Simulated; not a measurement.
# What Ca3GeO (Pm-3m) distorts into, part 2 of 3

Wanted: the energy along a soft mode of Ca3GeO (Pm-3m) and the structure at the end.

DFT PBEsol, scalar-relativistic, plane waves, PAW; PAW set soft_1.

So far, highest frequency on the path or at a solved wavevector (cm⁻¹): step 2 (phonons on a q mesh) 423. Also lowest frequency on the path (cm⁻¹): step 2 -40.3.

### Step 4. The mode frozen in, largest atomic shift 0.22 Å

The atoms are moved along the unstable eigenvector, the largest shift by 0.22 Å, with the cell fixed.

The input, input.yaml:

```yaml
crystal:
  lattice:
    - [4.6696542731, 4.6696542731, 0.0]
    - [4.6696542731, 0.0, 4.6696542731]
    - [4.6696542731, 0.0, -4.6696542731]
  atoms:
    - { symbol: Ca, position: [0.4666862935, 0.0, 0.0] }
    - { symbol: Ca, position: [0.5333137065, 0.5, 0.5] }
    - { symbol: Ca, position: [0.4666862935, 0.0333137065, 0.5] }
    - { symbol: Ca, position: [0.5333137065, 0.4666862935, 0.0] }
    - { symbol: Ca, position: [0.0, 0.5333137065, 0.0] }
    - { symbol: Ca, position: [0.0, -0.0333137065, 0.5] }
    - { symbol: Ge, position: [0.0, 0.0, 0.0] }
    - { symbol: Ge, position: [0.0, 0.5, 0.5] }
    - { symbol: O, position: [0.5, 0.25, 0.75] }
    - { symbol: O, position: [0.5, 0.75, 0.25] }
kpoints:
  mp_grid: { grid: [8, 8, 8] }
hamiltonian:
  xc: pbesol
  pseudopotentials: { kind: paw, paw: { folder: soft_1 }, xc_functional: pbe }
scf:
  occupations: { method: methfessel_paxton, width: 0.2 }
output:
  forces: true
  stress: true
  eigenvalues: true
```

Command:

```console
> dft run input.yaml --threads 4 --pin off --max-ram 10240MiB --backend cpu --events-out ev --progress --plain --runs-dir out
```

Numbers of over 12 decimals in the logs are rounded to 6 here.

Log:

```text
[...]
Crystal: 10 atoms, lattice volume = 203.650 Å³
Basis set: ecut = 420 eV, 3943 PW (Γ), exchange–correlation on 90×90×90 points (8 copies of the dense FFT grid, shifted against one another)
Bands: 60, of which v1, the nominal top of the filled ones, is band 50 counted from 1 (49 counted from 0)
Symmetry: 12 space group operations
[...]
k-points: 65 of 512
[...]
k-point 0: bands = [... 46 lower, 7.8609, 9.2602, 9.3240, 9.3240, 9.3825, 9.3825, 10.1715, 10.1715, ... 6 higher]
  k-point 1: bands = [... 46 lower, 7.8362, 8.7362, 8.8390, 8.8390, 9.8537, 9.8537, 10.3201, 10.3201, ... 6 higher]
  k-point 2: bands = [... 46 lower, 7.7944, 8.0113, 8.4088, 8.4088, 10.1848, 10.1848, 10.7484, 10.7744, ... 6 higher]
  k-point 64: bands = [... 46 lower, 7.2862, 8.0811, 8.2505, 8.3832, 10.7869, 10.8464, 11.0173, 11.0462, ... 6 higher]
[key lines of the parts left out:]
SCF converged after 9 iterations
Free energy (F): -20402.339327 eV
Fermi energy:    9.343636 eV
P = ⅓ Tr σ = 0.1032 GPa (1.032 kbar)
```

Run time: 10 s. Hardware: 4 threads of Intel Xeon Platinum 8488C (Sapphire Rapids), shared host; peak memory 0.96 GiB.

Numbers from this step:

```
pressure                         : 0.1032 GPa
gap on the k-mesh                : 0.05854 eV
energy from the undistorted cell : -1.258 meV/atom
```

The energy, extrapolated to zero smearing, is -1.26 meV/atom against the undistorted cell.

The run ends at a pressure of 0.10 GPa, with forces up to 0.014 eV/Å.

### Step 5. Energy along the mode, all amplitudes (two of the runs are shown above)

An imaginary frequency means negative curvature, so the energy should fall and then rise again as anharmonic terms take over.

Numbers from this step:

```
depth at the lowest point sampled  : 1.258 meV/atom
largest atomic shift at that point : 0.22 Å
```

Energy from the parent against largest atomic shift:

```tsv
largest atomic shift (Å)	energy from the parent (meV/atom)
0.000	0
0.040	-0.11
0.080	-0.412
0.140	-1.02
0.220	-1.26
0.320	2.41
0.450	23.3
```

Displacement at unit largest shift by atom:

```tsv
atom	x (Å)	y (Å)	z (Å)	size
Ca1	-0.707	-0.707	0.000	1.000
Ca2	0.707	0.707	0.000	1.000
Ca3	0.000	-0.707	0.707	1.000
Ca4	0.000	0.707	-0.707	1.000
Ca5	0.707	0.000	0.707	1.000
Ca6	-0.707	0.000	-0.707	1.000
Ge7	0.000	0.000	0.000	0.000
Ge8	0.000	0.000	0.000	0.000
O9	0.000	0.000	0.000	0.000
O10	0.000	0.000	0.000	0.000
```

The lowest of the steps tried is at 0.22 Å, 1.26 meV/atom below the parent; the bottom of the well need not coincide with a step.

### Step 6. Relaxing from the distorted cell

Starting from the lowest point found, all atoms and the cell are let go, so that strain and other modes of the same symmetry can join in.

input.yaml: that of step 4 with these lines changed.

```diff
@@ -27 +27,6 @@
   eigenvalues: true
+relax:
+  adjacent_minimum: "off"
+  f_tol: 0.002
+  max_steps: 120
+  cell: { stress_tol: 0.03 }
```

Log:

```text
[...]
Crystal: 10 atoms, lattice volume = 203.650 Å³
Basis set: ecut = 420 eV, 3943 PW (Γ), exchange–correlation on 90×90×90 points (8 copies of the dense FFT grid, shifted against one another)
Bands: 60, of which v1, the nominal top of the filled ones, is band 50 counted from 1 (49 counted from 0)
Symmetry: 12 space group operations
[...]
k-points: 65 of 512
[...]
SCF iter   1: F=—  HF=-20407.525992 eV  |F-HF|=—  |Δ(HF+E_count)|=         —  Δρ=1.12e-1  dr2=2.69e1  ethr=3.10e-3  ⟨swp⟩=9.7  Hψ=16893  notcnv=0
[...]
SCF iter   9: F=-20402.339327 eV  HF=-20402.339327 eV  |F-HF|=4.01e-9  |Δ(HF+E_count)|=   4.89e-8  S|Δr|=    0.00e0  Δρ=2.89e-6  dr2=1.61e-8  ethr=1.00e-10  ⟨swp⟩=12.9  Hψ=18611  notcnv=0
SCF 1 converged in 9 iterations: F = -20402.339327 eV  dr2 = 1.61e-8
[...]
relax step   1: F+E_penalty+E_count = -20402.33932671 eV  Δ(F+E_penalty+E_count) = +0.000e0 eV  max|allowed force component| = 9.557e-3 eV/Å  Δτ_max = 0.0000 Å  P = +0.103 GPa  Ω = 203.650 Å³  (9 SCF iters, dr2 threshold 1.00e-7 eV, accepted)
Crystal: 10 atoms, lattice volume = 204.060 Å³
Basis set: ecut = 420 eV, 3959 PW (Γ), exchange–correlation on 90×90×90 points (8 copies of the dense FFT grid, shifted against one another)
[...]
SCF iter   6: F=-20402.339759 eV  HF=-20402.339759 eV  |F-HF|=8.06e-9  |Δ(HF+E_count)|=   1.37e-8  S|Δr|=    0.00e0  Δρ=2.62e-6  dr2=1.88e-8  ethr=1.88e-10  ⟨swp⟩=4.0  Hψ=11235  notcnv=0
SCF 2 converged in 6 iterations: F = -20402.339759 eV  dr2 = 1.88e-8
relax step   2: F+E_penalty+E_count = -20402.33975899 eV  Δ(F+E_penalty+E_count) = -4.323e-4 eV  max|allowed force component| = 3.346e-3 eV/Å  Δτ_max = 0.0039 Å  P = -0.039 GPa  Ω = 204.060 Å³  energy of the carried Pulay correction = -1.830e-4 eV  (6 SCF iters, dr2 threshold 1.88e-7 eV, accepted)
Crystal: 10 atoms, lattice volume = 203.954 Å³
[...]
SCF iter   5: F=-20402.340534 eV  HF=-20402.340534 eV  |F-HF|=4.15e-10  |Δ(HF+E_count)|=   6.24e-8  S|Δr|=    0.00e0  Δρ=2.87e-6  dr2=1.53e-8  ethr=1.47e-10  ⟨swp⟩=4.0  Hψ=11570  notcnv=0
SCF 3 converged in 5 iterations: F = -20402.340534 eV  dr2 = 1.53e-8
relax step   3: F+E_penalty+E_count = -20402.34053442 eV  Δ(F+E_penalty+E_count) = -7.754e-4 eV  max|allowed force component| = 5.133e-3 eV/Å  Δτ_max = 0.0002 Å  P = -0.003 GPa  Ω = 203.954 Å³  energy of the carried Pulay correction = -1.357e-4 eV  (5 SCF iters, dr2 threshold 1.47e-7 eV, accepted)
[...]
relax step   4: F+E_penalty+E_count = -20402.34067686 eV  Δ(F+E_penalty+E_count) = -1.424e-4 eV  max|allowed force component| = 4.001e-3 eV/Å  Δτ_max = 0.0281 Å  P = +0.031 GPa  Ω = 203.768 Å³  energy of the carried Pulay correction = -5.300e-5 eV  (9 SCF iters, dr2 threshold 1.65e-9 eV, accepted)
[...]
relax step   5: F+E_penalty+E_count = -20402.34086449 eV  Δ(F+E_penalty+E_count) = -1.876e-4 eV  max|allowed force component| = 8.167e-4 eV/Å  Δτ_max = 0.0111 Å  P = +0.000 GPa  Ω = 203.895 Å³  energy of the carried Pulay correction = -1.097e-4 eV  (8 SCF iters, dr2 threshold 2.50e-9 eV, accepted)
[...]
relax step   6: F+E_penalty+E_count = -20402.34087908 eV  Δ(F+E_penalty+E_count) = -1.459e-5 eV  max|allowed force component| = 1.552e-4 eV/Å  Δτ_max = 0.0030 Å  P = +0.007 GPa  Ω = 203.881 Å³  energy of the carried Pulay correction = -1.033e-4 eV  (9 SCF iters, accepted)
[...]
SCF iter   4: F=-20402.340981 eV  HF=-20402.340981 eV  |F-HF|=1.09e-11  |Δ(HF+E_count)|=  8.19e-10  S|Δr|=    0.00e0  Δρ=1.38e-7  dr2=1.69e-11  ethr=1.00e-12  ⟨swp⟩=3.2  Hψ=13537  notcnv=0
SCF 7 converged in 4 iterations: F = -20402.340981 eV  dr2 = 1.69e-11
relax step   7: F+E_penalty+E_count = -20402.34098096 eV  Δ(F+E_penalty+E_count) = -1.019e-4 eV  max|allowed force component| = 1.542e-4 eV/Å  Δτ_max = 0.0000 Å  P = +0.008 GPa  Ω = 203.881 Å³  stress off target by 9.15e-3 GPa  SCF on the basis re-selected at this cell (its energy is not comparable with the rows above)  (4 SCF iters)
basis re-selected at this cell: Δ(F+E_penalty+E_count) = -1.019e-4 eV, ΔP = +0.001 GPa vs the last step (what re-selecting the basis moved, of the pressure what is left beyond the Pulay correction that the steps carried, after the strain that the cell walked since its last selection, with what the two solves' SCF thresholds leave and, on support functions, any second-order correction that the steps lacked; it is no m [...]
SCF converged after 4 iterations
[...]
Free energy (F): -20402.340981 eV
[...]
Internal energy: -20402.341639 eV  (E = F + TS)
E sigma→0 (E₀):  -20402.341146 eV
Entropy (-TS):   0.000658 eV (0.066 meV/atom)
Fermi energy:    9.336904 eV
[...]
--- Forces (eV/Å), atoms counted from 1 ---
  atom   1  Ca     0.00015423     0.00015423    -0.00000000
  atom   2  Ca    -0.00015423    -0.00015423     0.00000000
  atom   3  Ca     0.00000000     0.00015423    -0.00015423
  atom   4  Ca    -0.00000000    -0.00015423     0.00015423
  atom   5  Ca    -0.00015423     0.00000000    -0.00015423
  atom   6  Ca     0.00015423    -0.00000000     0.00015423
  atom   7  Ge     0.00000000     0.00000000     0.00000000
  atom   8  Ge    -0.00000000    -0.00000000    -0.00000000
  atom   9  O      0.00000000     0.00000000     0.00000000
  atom  10  O      0.00000000     0.00000000    -0.00000000
  max |Σ_I F_I| component: 1.60e-18 eV/Å
--- Stress (GPa, compression-positive) ---
        0.008135       0.001012       0.001012
        0.001012       0.008135      -0.001012
        0.001012      -0.001012       0.008135
  P = ⅓ Tr σ = 0.0081 GPa (0.081 kbar)
--- Band table (eV; the first three rows and the last of 65) ---
  k-point 0: bands = [... 46 lower, 7.8588, 9.2766, 9.3272, 9.3272, 9.3650, 9.3650, 10.1325, 10.1325, ... 6 higher]
  k-point 1: bands = [... 46 lower, 7.8216, 8.7441, 8.8282, 8.8282, 9.8396, 9.8396, 10.2943, 10.2943, ... 6 higher]
  k-point 2: bands = [... 46 lower, 7.7781, 8.0118, 8.3936, 8.3936, 10.1583, 10.1583, 10.7100, 10.7680, ... 6 higher]
  k-point 64: bands = [... 46 lower, 7.2833, 8.0711, 8.2508, 8.3735, 10.7673, 10.8279, 11.0087, 11.0533, ... 6 higher]
--- Relaxed structure (6 steps of the walk, 6 accepted, 1 SCFs on fresh bases) ---
  F+E_penalty+E_count = -20402.34098096 eV   max|allowed force component| = 1.542e-4 eV/Å   (the final SCF, on the basis selected at the relaxed cell)
  cell:  # Å, volume = 203.8812 Å³
    - [4.677617, 4.677617, -8.673617379884035e-19]
    - [4.677617, 0.0, 4.677617]
    - [4.665242, 0.012375, -4.665242]
  atoms:
    - { symbol: Ca, position: [0.469427, -1.4280862147375954e-19, 1.4356823485444673e-19] }
    - { symbol: Ca, position: [0.530573, 0.500000, 0.5] }
    - { symbol: Ca, position: [0.469427, 0.030573, 0.500000] }
    - { symbol: Ca, position: [0.530573, 0.469427, 5.551115123125783e-17] }
    - { symbol: Ca, position: [0.0, 0.530573, 0.0] }
    - { symbol: Ca, position: [-5.421010862427522e-19, -0.030573, 0.5] }
    - { symbol: Ge, position: [0, 0, 0] }
    - { symbol: Ge, position: [-2.644860377801553e-19, 0.500000, 0.5] }
    - { symbol: O, position: [0.500000, 0.25, 0.750000] }
    - { symbol: O, position: [0.500000, 0.750000, 0.250000] }
```

Run time: 66 s. Hardware: 4 threads; peak memory 1 GiB.

Step by step:

```tsv
step	energy less that of the first step (eV)	largest force component (eV/Å)	pressure (GPa)	volume (Å³)
1	0.0000	0.0096	0.10	203.65
2	-0.0004	0.0033	-0.04	204.06
3	-0.0012	0.0051	0.00	203.95
4	-0.0013	0.0040	0.03	203.77
5	-0.0015	0.0008	0.00	203.90
6	-0.0016	0.0002	0.01	203.88
7*	-0.0017	0.0002	0.01	203.88
```

Relaxation steps marked * repeat the geometry before them on a plane-wave basis chosen anew for their cell, so energy and pressure can jump there.

Forces are held to the 12 operations that the run works with; a distortion that breaks them can't arise in this run.

```tsv
conventional cell, symmetrised	before	after	change
a (Å)	6.604	6.615	+0.2 %
b (Å)	6.604	6.615	+0.2 %
c (Å)	16.176	16.139	-0.2 %
volume (Å³/atom)	20.36	20.39	+0.1 %
```

The atoms that moved most (Å, as changes of fractional coordinates times the final cell):

```tsv
atom	dx	dy	dz	length
Ca2	-0.013	-0.013	0.000	0.018
Ca5	-0.013	0.000	-0.013	0.018
Ca3	0.000	0.013	-0.013	0.018
Ca6	0.013	0.000	0.013	0.018
Ca1	0.013	0.013	0.000	0.018
Ca4	0.000	-0.013	0.013	0.018
```

Numbers from this step:

- pressure: 0.008135 GPa
- volume per atom: 20.39 Å³
- gap on the k-mesh: 0.03780 eV

The distorted start has space group R-3c; the relaxation ends in R-3c.

### Step 7. The new phase in its own primitive cell

The relaxed structure is symmetrised, reduced to its primitive cell and relaxed tightly, as its phonons need.

The input, input.yaml:

```yaml
crystal:
  lattice:
    - [3.3075744997, 1.9096290278, 5.3798132173]
    - [-3.3075744997, 1.9096290278, 5.3798132173]
    - [0.0, -3.8192580555, 5.3798132173]
  atoms:
    - { symbol: Ca, position: [0.2194266375, 0.75, 0.2805733625] }
    - { symbol: Ca, position: [0.7805733625, 0.25, 0.7194266375] }
    - { symbol: Ca, position: [0.25, 0.7194266375, 0.7805733625] }
    - { symbol: Ca, position: [0.75, 0.2805733625, 0.2194266375] }
    - { symbol: Ca, position: [0.2805733625, 0.2194266375, 0.75] }
    - { symbol: Ca, position: [0.7194266375, 0.7805733625, 0.25] }
    - { symbol: Ge, position: [0.75, 0.75, 0.75] }
    - { symbol: Ge, position: [0.25, 0.25, 0.25] }
    - { symbol: O, position: [0.5, 0.5, 0.5] }
    - { symbol: O, position: [0.0, 0.0, 0.0] }
kpoints:
  mp_grid: { grid: [9, 9, 9] }
hamiltonian:
  xc: pbesol
  pseudopotentials: { kind: paw, paw: { folder: soft_1 }, xc_functional: pbe }
scf:
  occupations: { method: methfessel_paxton, width: 0.2 }
output:
  forces: true
  stress: true
  eigenvalues: true
relax:
  adjacent_minimum: "off"
  f_tol: 0.001
  max_steps: 60
  cell: { stress_tol: 0.01 }
```

Log:

```text
[...]
Crystal: 10 atoms, lattice volume = 203.881 Å³
Basis set: ecut = 420 eV, 3959 PW (Γ), exchange–correlation on 90×90×90 points (8 copies of the dense FFT grid, shifted against one another)
Bands: 60, of which v1, the nominal top of the filled ones, is band 50 counted from 1 (49 counted from 0)
Symmetry: 12 space group operations
[...]
k-points: 85 of 729
[...]
- { symbol: Ca, position: [0.7805733625, 0.250000, 0.719427] }
    - { symbol: Ca, position: [0.250000, 0.719427, 0.780573] }
    - { symbol: Ca, position: [0.75, 0.280573, 0.219427] }
    - { symbol: Ca, position: [0.280573, 0.219427, 0.750000] }
    - { symbol: Ca, position: [0.719427, 0.780573, 0.250000] }
    - { symbol: Ge, position: [0.75, 0.75, 0.75] }
    - { symbol: Ge, position: [0.25, 0.25, 0.25] }
    - { symbol: O, position: [0.5, 0.5, 0.5] }
    - { symbol: O, position: [0.0, 0.0, 0.0] }
[key lines of the parts left out:]
SCF converged after 7 iterations
Free energy (F): -20402.341125 eV
Fermi energy:    9.331076 eV
P = ⅓ Tr σ = 0.0084 GPa (0.084 kbar)
```

It took 27 s on 4 threads; peak memory 1.1 GiB.

Little changed from the start: no atom moved by 0.005 Å and no cell edge by 0.1 %.

Numbers from this step:

```
pressure           : 0.008385 GPa
gap on the k-mesh  : 0.03775 eV
direct gap on mesh : 0.03775 eV
```

The largest force component left is 0.18 meV/Å and the pressure is 0.008 GPa, within the tolerances set. The cell now holds 20.39 Å³/atom.

[end of part 2 of 3]

[Logs are printed without paths, hosts, clocks, repeated set-up lines and the standing remarks that a program may print on its own settings, such as how far it seeks lower states.]

[Hosts, paths, dates, database ids (printed as entryN), source tags and the programs' standing remarks are cut or masked in the printed files.]
